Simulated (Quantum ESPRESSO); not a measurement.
# How volume moves the moments of CuF2

Aim: follow moments and order energies of CuF2 with volume.

Calculated with Quantum ESPRESSO 7.5; PBE with U = 6 eV on Cu d (ortho-atomic projectors); plane waves with GBRV 1.5 PBE potentials, no spin-orbit coupling.

## Step 1: The structure

Symmetry: P2_1/c, No. 14, monoclinic system. The conventional cell has a = 3.320 Å, b = 4.540 Å, c = 5.343 Å, α = 90.00°, β = 121.44°, γ = 90.00°. Nearest to Cu lie 6 F at 1.91 to 2.31 Å. Nearest to F lie 3 Cu at 1.91 to 2.31 Å. Farther neighbours and most contacts between anions are not listed.

Structure file:

```cif
data_structure
_symmetry_space_group_name_H-M 'P2_1/c'
_symmetry_Int_Tables_number 14
_cell_length_a 3.3200
_cell_length_b 4.5400
_cell_length_c 5.3433
_cell_angle_alpha 90.000
_cell_angle_beta 121.437
_cell_angle_gamma 90.000
_cell_volume 68.72
loop_
_atom_site_label
_atom_site_type_symbol
_atom_site_symmetry_multiplicity
_atom_site_Wyckoff_symbol
_atom_site_fract_x
_atom_site_fract_y
_atom_site_fract_z
_atom_site_occupancy
Cu1 Cu 2 a 0.00000 0.00000 0.00000 1
F1 F 4 e 0.25600 0.30000 0.30000 1
```

The cell comes from the Crystallography Open Database.

## Step 2: Volume 0.92, ferro ++

All lengths scale alike; the factor is that of the volume. Atoms keep their fractional places. Seeded atoms are those given a starting moment.

Contents of pw.in:

```
&CONTROL
  calculation = 'scf'
  prefix = 'pwscf'
  outdir = './tmp'
  pseudo_dir = './pseudo'
  disk_io = 'nowf'
  tprnfor = .true.
  tstress = .true.
/
&SYSTEM
  ibrav = 0
  nat = 6
  ntyp = 2
  ecutwfc = 40
  ecutrho = 280
  nbnd = 45
  occupations = 'smearing'
  smearing = 'fd'
  degauss = 0.00367493
  nspin = 2
  starting_magnetization(1) = 0.0526
  starting_magnetization(2) = 0
/
&ELECTRONS
  conv_thr = 1.2d-08
  electron_maxstep = 150
  mixing_beta = 0.3
/
ATOMIC_SPECIES
Cu     63.5460 cu_pbe_v1.2.uspp.F.UPF
F      18.9984 f_pbe_v1.4.uspp.F.UPF
CELL_PARAMETERS bohr
   6.1019160246    0.0000000000    0.0000000000
   0.0000000000    8.3441863709    0.0000000000
  -5.1220591294    0.0000000000    8.3789839318
ATOMIC_POSITIONS crystal
Cu      0.0000000000    0.0000000000    0.0000000000
Cu      0.0000000000    0.5000000000    0.5000000000
F       0.2560000000    0.3000000000    0.3000000000
F       0.7440000000    0.8000000000    0.2000000000
F       0.7440000000    0.7000000000    0.7000000000
F       0.2560000000    0.2000000000    0.8000000000
K_POINTS automatic
8 8 8 0 0 0
HUBBARD {ortho-atomic}
U Cu-3d 6.0000
```

On the command line:

```sh
OMP_NUM_THREADS=1 mpirun -n 4 pw.x -nk 4 -in pw.in > pw.out
```

What it wrote:

```text
Program PWSCF v.7.5 starts

     Message from routine setup:
     using ibrav=0 with symmetry is DISCOURAGED, use correct ibrav instead

     K-points division:     npool     =       4
     Subspace diagonalization in iterative solution of the eigenvalue problem:

     bravais-lattice index     =            0
     lattice parameter (alat)  =       6.1019  a.u.
     unit-cell volume          =     426.6204 (a.u.)^3
     number of atoms/cell      =            6
     number of atomic types    =            2
     number of electrons       =        66.00
     number of Kohn-Sham states=           45
     kinetic-energy cutoff     =      40.0000  Ry
     charge density cutoff     =     280.0000  Ry
     scf convergence threshold =      1.2E-08
     mixing beta               =       0.3000
     number of iterations used =            8  plain     mixing
     Exchange-correlation=  SLA  PW   PBX  PBC
                           (   1   4   3   4   0   0   0)
     Hubbard projectors: ortho-atomic
     Hubbard parameters of DFT+U (Dudarev formulation) in eV:
     U(Cu-3d) =  6.0000

     Internal variables: lda_plus_u =T, lda_plus_u_kind = 0

     Internal variables: orbital_resolved =F, hub_pot_fix =F, apply_U = F

     celldm(1)=   6.101916  celldm(2)=   0.000000  celldm(3)=   0.000000
     celldm(4)=   0.000000  celldm(5)=   0.000000  celldm(6)=   0.000000

     crystal axes: (cart. coord. in units of alat)
               a(1) = (   1.000000   0.000000   0.000000 )
               a(2) = (   0.000000   1.367470   0.000000 )
               a(3) = (  -0.839418   0.000000   1.373173 )

     reciprocal axes: (cart. coord. in units 2 pi/alat)
               b(1) = (  1.000000 -0.000000  0.611298 )
               b(2) = (  0.000000  0.731278 -0.000000 )
               b(3) = (  0.000000  0.000000  0.728241 )

     PseudoPot. # 1 for Cu read from file:
     cu_pbe_v1.2.uspp.F.UPF
     Pseudo is Ultrasoft + core correction, Zval = 19.0

     PseudoPot. # 2 for F  read from file:
     f_pbe_v1.4.uspp.F.UPF
     Pseudo is Ultrasoft, Zval =  7.0

     atomic species   valence    mass     pseudopotential
     Cu               19.00    63.54600     Cu( 1.00)
     F                 7.00    18.99840     F ( 1.00)

     Starting magnetic structure
     atomic species   magnetization
     Cu              0.053
     F               0.000

      4 Sym. Ops., with inversion, found ( 2 have fractional translation)

   Cartesian axes

     site n.     atom                  positions (alat units)
         1        Cu     tau(   1) = (   0.0000000   0.0000000   0.0000000  )
         2        Cu     tau(   2) = (  -0.4197091   0.6837349   0.6865863  )
         3        F      tau(   3) = (   0.0041746   0.4102410   0.4119518  )
         4        F      tau(   4) = (   0.5761164   1.0939759   0.2746345  )
         5        F      tau(   5) = (   0.1564073   0.9572289   0.9612208  )
         6        F      tau(   6) = (  -0.4155345   0.2734940   1.0985381  )

     number of k points=   170  Fermi-Dirac smearing, width (Ry)=  0.0037

     Number of k-points >= 100: set verbosity='high' to print them.

     Dense  grid:    33779 G-vectors     FFT dimensions: (  36,  48,  54)

     Smooth grid:    14565 G-vectors     FFT dimensions: (  25,  36,  40)

     Generating pointlists ...
     new r_m :   0.2369 (alat units)  1.4457 (a.u.) for type    1
     new r_m :   0.2369 (alat units)  1.4457 (a.u.) for type    2

     Initial potential from superposition of free atoms

     starting charge      64.0000, renormalised to      66.0000

     STARTING HUBBARD OCCUPATIONS:

     =================== HUBBARD OCCUPATIONS ===================
     ------------------------ ATOM    1 ------------------------
     Tr[ns(  1)] (up, down, total) =   5.00000  3.00000  8.00000
     Atomic magnetic moment for atom   1 =   2.00000
     [... lines left out ...]
     ------------------------ ATOM    2 ------------------------
     Tr[ns(  2)] (up, down, total) =   5.00000  3.00000  8.00000
     Atomic magnetic moment for atom   2 =   2.00000
     [... lines left out ...]
     Number of occupied Hubbard levels =   16.0000

     Atomic wfc used for Hubbard projectors are orthogonalized

     Starting wfcs are   42 randomized atomic wfcs +    3 random wfcs

     Self-consistent Calculation

     iteration #  1     ecut=    40.00 Ry     beta= 0.30
     Davidson diagonalization with overlap
     ethr =  1.00E-02,  avg # of iterations =  5.6

     =================== HUBBARD OCCUPATIONS ===================
     ------------------------ ATOM    1 ------------------------
     Tr[ns(  1)] (up, down, total) =   4.92895  4.09218  9.02112
     Atomic magnetic moment for atom   1 =   0.83677
     [... lines left out ...]
     ------------------------ ATOM    2 ------------------------
     Tr[ns(  2)] (up, down, total) =   4.92895  4.09218  9.02112
     Atomic magnetic moment for atom   2 =   0.83677
     [... lines left out ...]
     Number of occupied Hubbard levels =   18.0422

     Threshold (ethr) on eigenvalues was too large:
     Diagonalizing with lowered threshold

     Davidson diagonalization with overlap
     ethr =  8.90E-04,  avg # of iterations =  1.1

     total energy              =   -1001.70118189 Ry
     estimated scf accuracy    <       0.65161833 Ry

     total magnetization       =     2.00 Bohr mag/cell
     absolute magnetization    =     2.14 Bohr mag/cell

     iteration #  2     ecut=    40.00 Ry     beta= 0.30
     Davidson diagonalization with overlap
     ethr =  9.87E-04,  avg # of iterations =  2.0

     total energy              =   -1001.87890439 Ry
     estimated scf accuracy    <       0.07077136 Ry

     total magnetization       =     2.00 Bohr mag/cell
     absolute magnetization    =     2.06 Bohr mag/cell

     [... further iterations left out ...]

     iteration # 16     ecut=    40.00 Ry     beta= 0.30
     Davidson diagonalization with overlap
     ethr =  4.14E-11,  avg # of iterations =  2.8

     total energy              =   -1001.89038012 Ry
     estimated scf accuracy    <       0.00000002 Ry

     total magnetization       =     2.00 Bohr mag/cell
     absolute magnetization    =     2.11 Bohr mag/cell

     iteration # 17     ecut=    40.00 Ry     beta= 0.30
     Davidson diagonalization with overlap
     ethr =  2.96E-11,  avg # of iterations =  1.0

     Magnetic moment per site  (integrated on atomic sphere of radius R)
     atom   1 (R=0.237)  charge= 16.1454  magn=  0.8179
     atom   2 (R=0.237)  charge= 16.1454  magn=  0.8179
     atom   3 (R=0.237)  charge=  6.2575  magn=  0.0809
     atom   4 (R=0.237)  charge=  6.2575  magn=  0.0809
     atom   5 (R=0.237)  charge=  6.2575  magn=  0.0809
     atom   6 (R=0.237)  charge=  6.2575  magn=  0.0809

     End of self-consistent calculation

     =================== HUBBARD OCCUPATIONS ===================
     ------------------------ ATOM    1 ------------------------
     Tr[ns(  1)] (up, down, total) =   4.96694  4.14623  9.11318
     Atomic magnetic moment for atom   1 =   0.82071
     [... lines left out ...]
     ------------------------ ATOM    2 ------------------------
     Tr[ns(  2)] (up, down, total) =   4.96694  4.14623  9.11318
     Atomic magnetic moment for atom   2 =   0.82071
     [... lines left out ...]
     Number of occupied Hubbard levels =   18.2264

     Number of k-points >= 100: set verbosity='high' to print the bands.

     the Fermi energy is     7.7438 ev

!    total energy              =   -1001.89038013 Ry
     estimated scf accuracy    <       0.00000001 Ry
     smearing contrib. (-TS)   =      -0.00000000 Ry
     internal energy E=F+TS    =   -1001.89038013 Ry

     The total energy is F=E-TS. E is the sum of the following terms:
     one-electron contribution =    -767.19470580 Ry
     hartree contribution      =     416.80671750 Ry
     xc contribution           =    -115.29328482 Ry
     ewald contribution        =    -536.30924607 Ry
     Hubbard energy            =       0.10013906 Ry

     total magnetization       =     2.00 Bohr mag/cell
     absolute magnetization    =     2.11 Bohr mag/cell

     convergence has been achieved in  17 iterations

     Forces acting on atoms (cartesian axes, Ry/au):

     atom    1 type  1   force =     0.00000000    0.00000000    0.00000000
     atom    2 type  1   force =     0.00000000    0.00000000    0.00000000
     atom    3 type  2   force =     0.02876950   -0.00313599   -0.00312994
     atom    4 type  2   force =    -0.02876950   -0.00313599    0.00312994
     atom    5 type  2   force =    -0.02876950    0.00313599    0.00312994
     atom    6 type  2   force =     0.02876950    0.00313599   -0.00312994

     Total force =     0.058217     Total SCF correction =     0.000047

     Computing stress (Cartesian axis) and pressure

          total   stress  (Ry/bohr**3)                   (kbar)     P=      211.57
   0.00147596   0.00000000  -0.00039498          217.12        0.00      -58.10
   0.00000000   0.00142277   0.00000000            0.00      209.30        0.00
  -0.00039498   0.00000000   0.00141594          -58.10        0.00      208.29

=------------------------------------------------------------------------------=
   JOB DONE.
=------------------------------------------------------------------------------=
```

The job ended after 3.1 min (4 MPI ranks of Arm Neoverse V2, shared host; peak memory 0.9 GiB; 13 min of CPU time).

Spin moment in the atom's sphere by atom:

```csv
atom,spin moment in the atom's sphere (μB)
Cu1,0.818
Cu2,0.818
F3,0.081
F4,0.081
F5,0.081
F6,0.081
```

Read from the output:

* smearing term TS: 7.35e-12 eV
* pressure: 21.16 GPa
* magnetization: 2 μB
* absolute magnetization: 2.111 μB
* final state: ferromagnetic

## Step 3: Volume 0.92, antiferro +-

Changes to pw.in since step 2:

```diff
@@ -12,6 +12,6 @@
   nat = 6
-  ntyp = 2
+  ntyp = 3
   ecutwfc = 40
   ecutrho = 280
-  nbnd = 45
+  nbnd = 44
   occupations = 'smearing'
@@ -21,3 +21,4 @@
   starting_magnetization(1) = 0.0526
-  starting_magnetization(2) = 0
+  starting_magnetization(2) = -0.0526
+  starting_magnetization(3) = 0
 /
@@ -29,3 +30,4 @@
 ATOMIC_SPECIES
-Cu     63.5460 cu_pbe_v1.2.uspp.F.UPF
+Cu1    63.5460 cu_pbe_v1.2.uspp.F.UPF
+Cu2    63.5460 cu_pbe_v1.2.uspp.F.UPF
 F      18.9984 f_pbe_v1.4.uspp.F.UPF
@@ -36,4 +38,4 @@
 ATOMIC_POSITIONS crystal
-Cu      0.0000000000    0.0000000000    0.0000000000
-Cu      0.0000000000    0.5000000000    0.5000000000
+Cu1     0.0000000000    0.0000000000    0.0000000000
+Cu2     0.0000000000    0.5000000000    0.5000000000
 F       0.2560000000    0.3000000000    0.3000000000
@@ -45,2 +47,3 @@
 HUBBARD {ortho-atomic}
-U Cu-3d 6.0000
+U Cu1-3d 6.0000
+U Cu2-3d 6.0000
```

What it wrote:

```text
     [... lines left out ...]
Program PWSCF v.7.5 starts
     [... lines left out ...]
     number of atoms/cell      =            6
     [... lines left out ...]
     number of electrons       =        66.00
     number of Kohn-Sham states=           44
     kinetic-energy cutoff     =      40.0000  Ry
     charge density cutoff     =     280.0000  Ry
     scf convergence threshold =      1.2E-08
     [... lines left out ...]
      2 Sym. Ops., with inversion, found
     [... lines left out ...]
     number of k points=   260  Fermi-Dirac smearing, width (Ry)=  0.0037
     [... lines left out ...]
     iteration # 14     ecut=    40.00 Ry     beta= 0.30
     [... lines left out ...]
     Magnetic moment per site  (integrated on atomic sphere of radius R)
     atom   1 (R=0.237)  charge= 16.1480  magn=  0.7984
     atom   2 (R=0.237)  charge= 16.1489  magn= -0.7983
     atom   3 (R=0.237)  charge=  6.2567  magn=  0.0016
     atom   4 (R=0.237)  charge=  6.2561  magn= -0.0016
     atom   5 (R=0.237)  charge=  6.2567  magn=  0.0016
     atom   6 (R=0.237)  charge=  6.2561  magn= -0.0016
     [... lines left out ...]
     Tr[ns(  1)] (up, down, total) =   4.96215  4.15774  9.11989
     [... lines left out ...]
     Tr[ns(  2)] (up, down, total) =   4.15774  4.96215  9.11989
     [... lines left out ...]
     the Fermi energy is     7.1393 ev
!    total energy              =   -1001.89402518 Ry
     estimated scf accuracy    <       0.00000001 Ry
     smearing contrib. (-TS)   =      -0.00000000 Ry
     [... lines left out ...]
     total magnetization       =     0.00 Bohr mag/cell
     absolute magnetization    =     1.93 Bohr mag/cell
     convergence has been achieved in  14 iterations
     [... lines left out ...]
     Total force =     0.053359     Total SCF correction =     0.000105
     [... lines left out ...]
          total   stress  (Ry/bohr**3)                   (kbar)     P=      209.54
     [... lines left out ...]
```

Wall time 4 min (4 MPI ranks); peak memory 1.2 GiB; 16 min of CPU time.

Spin moment in the atom's sphere by atom:

```
atom  spin moment in the atom's sphere (μB)
 Cu1                                  0.798
 Cu2                                 -0.798
  F3                                  0.002
  F4                                 -0.002
  F5                                  0.002
  F6                                 -0.002
```

Numbers from this step:

| Property | Result |
| --- | --- |
| smearing term TS | 6.94e-12 eV |
| pressure | 20.95 GPa |
| magnetization | 0 μB |
| absolute magnetization | 1.93 μB |
| final state | antiferromagnetic |

(Continued in part 2 of 2.)

[Logs and program files are shortened in this print: banners, set-up blocks, solver, clock and traceback lines can be left out without a mark of their own.]

[Logs are printed without paths, hosts, clocks, repeated set-up lines and the standing remarks that a program may print on its own settings, such as how far it seeks lower states.]

[Hosts, paths, dates, database ids (printed as entryN), source tags and the programs' standing remarks are cut or masked in the printed files.]

[Where a cell is said to come from a database of computed structures, the database is the Materials Project.]
